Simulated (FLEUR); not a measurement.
**Collinear magnetic orders of Mn3GaC with FLEUR**

Aim: find out whether Mn3GaC carries moments, and which collinear order costs least.

Calculated with FLEUR MaX-R8.1; PBE; all-electron FLAPW, Dirac cores, scalar-relativistic bands.

**1. The structure**

Symmetry: Pm-3m, No. 221, cubic system. The conventional cell has a = 3.896 Å, b = 3.896 Å, c = 3.896 Å, α = 90.00°, β = 90.00°, γ = 90.00°. Nearest to Mn lie 2 C at 1.95 Å and 8 Mn at 2.75 Å and 4 Ga at 2.75 Å. Nearest to Ga lie 12 Mn at 2.75 Å. Nearest to C lie 6 Mn at 1.95 Å. Farther neighbours are not listed.

Coordinates:

```cif
data_structure
_symmetry_space_group_name_H-M 'P 1'
_symmetry_Int_Tables_number 1
_cell_length_a 3.8960
_cell_length_b 3.8960
_cell_length_c 3.8960
_cell_angle_alpha 90.000
_cell_angle_beta 90.000
_cell_angle_gamma 90.000
_cell_volume 59.14
loop_
_atom_site_label
_atom_site_type_symbol
_atom_site_fract_x
_atom_site_fract_y
_atom_site_fract_z
_atom_site_occupancy
Mn1 Mn 0.00000 0.50000 0.50000 1
Mn2 Mn 0.50000 0.00000 0.50000 1
Mn3 Mn 0.50000 0.50000 0.00000 1
Ga4 Ga 0.00000 0.00000 0.00000 1
C5 C 0.50000 0.50000 0.50000 1
```

**2. Order 1, typed as ferro +++**

The parallel start is the test of whether parallel moments hold.

inpgen writes inp.xml from crystal.txt; cutoffs, mixing, functional, smearing and local orbitals are then set in the file. The k list default-1 (kpts.xml, not shown) is a Γ-centred 8×8×8 mesh; where the ranks do not divide the number of points, some are split in two of half the weight.

inp.xml

```
<?xml version="1.0" encoding="UTF-8" standalone="no"?>
<fleurInput fleurInputVersion="0.39">
   <comment>
      Mn3GaC
   </comment>
   <calculationSetup>
      <cutoffs Kmax="4.4" Gmax="13.2" GmaxXC="13.2" numbands="0"/>
      <scfLoop itmax="90" minDistance="0.00002" maxIterBroyd="15" imix="Anderson" alpha="0.05" precondParam="0.0" spinf="2.0" sdNocoIR="T"/>
      <coreElectrons ctail="T" frcor="F" kcrel="0" coretail_lmax="0"/>
      <xcFunctional name="pbe" relativisticCorrections="F"/>
      <magnetism jspins="2"/>
      <soc l_soc="F" theta="0.0" phi="0.0" spav="F"/>
      <expertModes spex="0" secvar="F"/>
      <geometryOptimization l_f="F" forcealpha="1.0" forcemix="BFGS" epsdisp="0.00001" epsforce="0.00001"/>
      <ldaU l_linMix="F" mixParam="0.05" spinf="1.0"/>
   </calculationSetup>
   <cell>
      <bzIntegration valenceElectrons="62.0" mode="hist" fermiSmearingEnergy="0.00183747">
         <kPointListSelection listName="default-1"/>
         <xi:include xmlns:xi="http://www.w3.org/2001/XInclude" href="kpts.xml"> </xi:include>
      </bzIntegration>
      <xi:include xmlns:xi="http://www.w3.org/2001/XInclude" href="sym.xml"> </xi:include>
      <bulkLattice scale="1.0">
         <bravaisMatrix>
            <row-1>    7.3623729814415997     0.0000000000000000     0.0000000000000000</row-1>
            <row-2>    0.0000000000000000     7.3623729814415997     0.0000000000000000</row-2>
            <row-3>    0.0000000000000000     0.0000000000000000     7.3623729814415997</row-3>
         </bravaisMatrix>
      </bulkLattice>
   </cell>
   <atomSpecies>
      <species name="Manganese 3.502" element="Mn" atomicNumber="25">
         <mtSphere radius="2.29" gridPoints="757" logIncrement="0.016"/>
         <atomicCutoffs lmax="8" lnonsphr="6"/>
         <electronConfig flipSpins="F">
            <coreConfig>(1s1/2) (2s1/2) (2p1/2) (2p3/2)</coreConfig>
            <valenceConfig>(3s1/2) (3p1/2) (3p3/2) (4s1/2) (3d3/2) (3d5/2)</valenceConfig>
            <stateOccupation state="(3d3/2)" spinUp="1.251" spinDown="0.749"/>
            <stateOccupation state="(3d5/2)" spinUp="3.0" spinDown="0.0"/>
         </electronConfig>
         <energyParameters s="4" p="4" d="3" f="4"/>
         <lo type="SCLO" l="0" n="3" eDeriv="0"/>
         <lo type="SCLO" l="1" n="3" eDeriv="0"/>
      </species>
      <species name="Gallium (Ga)" element="Ga" atomicNumber="31">
         <mtSphere radius="2.78" gridPoints="919" logIncrement="0.014"/>
         <atomicCutoffs lmax="10" lnonsphr="8"/>
         <electronConfig flipSpins="F">
            <coreConfig>(1s1/2) (2s1/2) (2p1/2) (2p3/2) (3s1/2) (3p1/2) (3p3/2)</coreConfig>
            <valenceConfig>(4s1/2) (3d3/2) (3d5/2) (4p1/2) (4p3/2)</valenceConfig>
            <stateOccupation state="(4p1/2)" spinUp="0.166667" spinDown="0.166667"/>
            <stateOccupation state="(4p3/2)" spinUp="0.333333" spinDown="0.333333"/>
         </electronConfig>
         <energyParameters s="4" p="4" d="3" f="4"/>
      </species>
      <species name="Carbon (C)" element="C" atomicNumber="6">
         <mtSphere radius="1.3" gridPoints="431" logIncrement="0.024"/>
         <atomicCutoffs lmax="6" lnonsphr="4"/>
         <electronConfig flipSpins="F">
            <coreConfig>(1s1/2)</coreConfig>
            <valenceConfig>(2s1/2) (2p1/2) (2p3/2)</valenceConfig>
            <stateOccupation state="(2p1/2)" spinUp="0.333333" spinDown="0.333333"/>
            <stateOccupation state="(2p3/2)" spinUp="0.666667" spinDown="0.666667"/>
         </electronConfig>
         <energyParameters s="2" p="2" d="3" f="4"/>
      </species>
   </atomSpecies>
   <atomGroups>
      <atomGroup species="Manganese 3.502">
         <relPos label="                   1">.0000000000 1.000/2.000 1.000/2.000</relPos>
         <relPos label="                   2">1.000/2.000 .0000000000 1.000/2.000</relPos>
         <relPos label="                   3">1.000/2.000 1.000/2.000 .0000000000</relPos>
         <force calculate="T" relaxXYZ="TTT"/>
      </atomGroup>
      <atomGroup species="Gallium (Ga)">
         <relPos label="                   4">.0000000000 .0000000000 .0000000000</relPos>
         <force calculate="T" relaxXYZ="TTT"/>
      </atomGroup>
      <atomGroup species="Carbon (C)">
         <relPos label="                   5">1.000/2.000 1.000/2.000 1.000/2.000</relPos>
         <force calculate="T" relaxXYZ="TTT"/>
      </atomGroup>
   </atomGroups>
   <output dos="F" band="F" slice="F">
      <bandDOS minEnergy="-.5*Htr" maxEnergy="0.5*Htr" sigma="0.015" storeEVData="T"/>
      <plotting iplot="0" polar="F">
         <plot TwoD="T" vec1="  1.0  0.0  0.0" vec2="  0.0  1.0  0.0" vec3="  0.0  0.0  1.0" zero="  0.0  0.0  0.0" file="plot"/>
      </plotting>
      <moessbauerParams electricFieldGradient="F" isomerShift="F" coreHyperfine="F" valenceHyperfine="F"/>
   </output>
</fleurInput>
```

crystal.txt

```
Mn3GaC
&input film=F cartesian=F /
3.89600000000  0.00000000000  0.00000000000
0.00000000000  3.89600000000  0.00000000000
0.00000000000  0.00000000000  3.89600000000
1.8897261246
1.0 1.0 1.0

5
25 0.00000000000  0.50000000000  0.50000000000 : 3.502
25 0.50000000000  0.00000000000  0.50000000000 : 3.502
25 0.50000000000  0.50000000000  0.00000000000 : 3.502
31 0.00000000000  0.00000000000  0.00000000000
6 0.50000000000  0.50000000000  0.50000000000

&kpt div1=8 div2=8 div3=8 gamma=T /
```

Run with:

```console
$ OMP_NUM_THREADS=1 inpgen -f crystal.txt > inpgen.log  # inp.xml is then edited as shown
$ OMP_NUM_THREADS=1 mpirun -n 8 fleur_MPI > fleur.log
```

The log of the run:

```text
Welcome to FLEUR        (www.flapw.de)
      MaX-Release 8.1          (www.max-centre.eu)

 ========== k-point set info ==========
 Selected k-point list: default-1
 k-point list type: mesh
 0 x 0 x 0
 Number of k points: 40

 ------------Calculation Setup---------------------------
 Number of MPI-tasks      :            8
 Number of PE/node        :            8
 Number of OMP-threads    :            1
 k-points in parallel     :            8
 pe's per k-point         :            1
 No of k-point loops      :            5
 Eigenvalue solver        :       lapack
 Number of basis functions:          622
 Approximate size of matrices (H+S) per k-point:         0.006 GB
 --------------------------------------------------------
 Iteration:     1   Distance:      22.57227515 me/bohr^3
 Iteration:     2   Distance:      18.97884121 me/bohr^3
 Iteration:     3   Distance:       9.83001858 me/bohr^3
 Iteration:     4   Distance:       9.57274212 me/bohr^3
 Iteration:     5   Distance:       7.76359772 me/bohr^3
 Iteration:     6   Distance:       5.98537911 me/bohr^3
 Iteration:     7   Distance:       5.30160892 me/bohr^3
 Iteration:     8   Distance:       5.12774868 me/bohr^3
 Iteration:     9   Distance:       4.97291510 me/bohr^3
 Iteration:    10   Distance:       1.36023738 me/bohr^3
[... 18 iterations left out ...]
 Iteration:    29   Distance:       0.00064754 me/bohr^3
 Iteration:    30   Distance:       0.00062807 me/bohr^3
 Iteration:    31   Distance:       0.00046990 me/bohr^3
 Iteration:    32   Distance:       0.00040509 me/bohr^3
 Iteration:    33   Distance:       0.00021739 me/bohr^3
 Iteration:    34   Distance:       0.00020245 me/bohr^3
 Iteration:    35   Distance:       0.00020845 me/bohr^3
 Iteration:    36   Distance:       0.00013711 me/bohr^3
 Iteration:    37   Distance:       0.00005484 me/bohr^3
 Iteration:    38   Distance:       0.00001504 me/bohr^3

 ********************************************************************
 Run finished successfully
 Stop message:
   all done
 ********************************************************************

--- out.xml (last complete iteration) ---
<iteration numberForCurrentRun="   38" overallNumber="   38">
         [... left out ...]
         <bandgap value="0.0305773426" units="eV"/>
         <sumValenceSingleParticleEnergies value="-31.4716152202" units="Htr"/>
         <FermiEnergy value="0.4342479189" units="Htr"/>
         <valenceDensity>
            <mtCharges spin="1">
               <mtCharge atomType="1" total="7.9207703" s="1.1472289" p="3.1812179" d="3.5687162" f="0.0180082"/>
               <mtCharge atomType="2" total="6.2539362" s="0.5545946" p="0.5892408" d="5.0603015" f="0.0345919"/>
               <mtCharge atomType="3" total="0.8654328" s="0.3194345" p="0.5361358" d="0.0088943" f="0.0008514"/>
            </mtCharges>
            <mtCharges spin="2">
               <mtCharge atomType="1" total="5.9187224" s="1.1411954" p="3.1809452" d="1.5716343" f="0.0189275"/>
               <mtCharge atomType="2" total="6.4180784" s="0.5965037" p="0.7513109" d="5.0399396" f="0.0229119"/>
               <mtCharge atomType="3" total="0.9794272" s="0.3332069" p="0.6388354" d="0.0067642" f="0.0005651"/>
            </mtCharges>
            <spinDependentCharge spin="1" total="33.8719504" interstitial="2.9902704" mtSpheres="30.8816801"/>
            <spinDependentCharge spin="2" total="28.1280496" interstitial="2.9743769" mtSpheres="25.1536727"/>
            <totalCharge value="62.0000000000"/>
         </valenceDensity>
         [... left out ...]
         <allElectronCharges>
            <spinDependentCharge spin="1" total="58.8719504" interstitial="2.9904486" mtSpheres="55.8815019"/>
            <spinDependentCharge spin="2" total="53.1280496" interstitial="2.9745570" mtSpheres="50.1534925"/>
            <totalCharge value="111.9999999843"/>
         </allElectronCharges>
         <magneticMomentsInMTSpheres units="muBohr">
            <globalMagMoment atomType="1" vec="0.00000   0.00000   2.00205"/>
            <localMagMoment atomType="1" vec="0.00000   0.00000   2.00205"/>
            <globalMagMoment atomType="2" vec="0.00000   0.00000  -0.16414"/>
            <localMagMoment atomType="2" vec="0.00000   0.00000  -0.16414"/>
            <globalMagMoment atomType="3" vec="0.00000   0.00000  -0.11399"/>
            <localMagMoment atomType="3" vec="0.00000   0.00000  -0.11399"/>
         </magneticMomentsInMTSpheres>
         <moessbauerParams unitsHFF="kG" unitsIS="e/bohr^3" unitsEFG="Htr/bohr^2">
         </moessbauerParams>
         <totalEnergy value="    -5458.2015456525" units="Htr">
            <sumOfEigenvalues value="    -3136.6979935219">
               <coreElectrons value="-3105.2263783017"/>
               <valenceElectrons value="-31.4716152202"/>
            </sumOfEigenvalues>
            <densityCoulombPotentialIntegral value="-8367.8296526810"/>
            <densityEffectivePotentialIntegral value="-8676.8806424364"/>
            <chargeDenXCDenIntegral value="-238.0731348158"/>
            <FockExchangeEnergyValence value="0.0000000000"/>
            <FockExchangeEnergyCore value="0.0000000000"/>
            <atomTypeDependentContributions atomType="1">
               <electronNucleiInteractionDifferentMTs value="4143.3413156123"/>
               <MadelungTerm value="-32.6545604231"/>
            </atomTypeDependentContributions>
            <atomTypeDependentContributions atomType="2">
               <electronNucleiInteractionDifferentMTs value="2345.6366311087"/>
               <MadelungTerm value="-8.7490930340"/>
            </atomTypeDependentContributions>
            <atomTypeDependentContributions atomType="3">
               <electronNucleiInteractionDifferentMTs value="41.0866808706"/>
               <MadelungTerm value="-4.9279523621"/>
            </atomTypeDependentContributions>
            <tkbTimesEntropy value="0.0018267125"/>
            <freeEnergy value="-5458.2033723650"/>
            <extrapolationTo0K value="-5458.2024590088"/>
         </totalEnergy>
         <densityConvergence units="me/bohr^3">
            <chargeDensity spin="1" distance="0.0000108280"/>
            <chargeDensity spin="2" distance="0.0000084086"/>
            <overallChargeDensity distance="0.0000150398"/>
            <spinDensity distance="0.0000122355"/>
         </densityConvergence>
      </iteration>
```

Elapsed: 1.8 min, on 8 MPI ranks of Intel Xeon Platinum 8488C (Sapphire Rapids), shared host; peak memory 0.65 GiB; 14 min of CPU time.

Spin moment in the muffin-tin sphere by atom:

```tsv
atom	spin moment in the muffin-tin sphere (μB)
Mn1	2.00
Mn2	2.00
Mn3	2.00
Ga4	-0.16
C5	-0.11
```

Read from the output:

```
free energy                                                       : -148525.2802 eV
program's band gap on this mesh (in a metal only a level spacing) : 0.03058 eV
magnetization                                                     : 5.744 μB
final state                                                       : ferromagnetic, with opposed induced moments
```

After 38 cycles the largest moment stands at 2.00 μB.

(Part 1 of 4 ends here.)

[Logs and program files are shortened in this print: banners, set-up blocks, solver, clock and traceback lines can be left out without a mark of their own.]

[Logs are printed without paths, hosts, clocks, repeated set-up lines and the standing remarks that a program may print on its own settings, such as how far it seeks lower states.]

[Hosts, paths, dates, database ids (printed as entryN), source tags and the programs' standing remarks are cut or masked in the printed files.]

[Where a cell is said to come from a database of computed structures, the database is the Materials Project.]
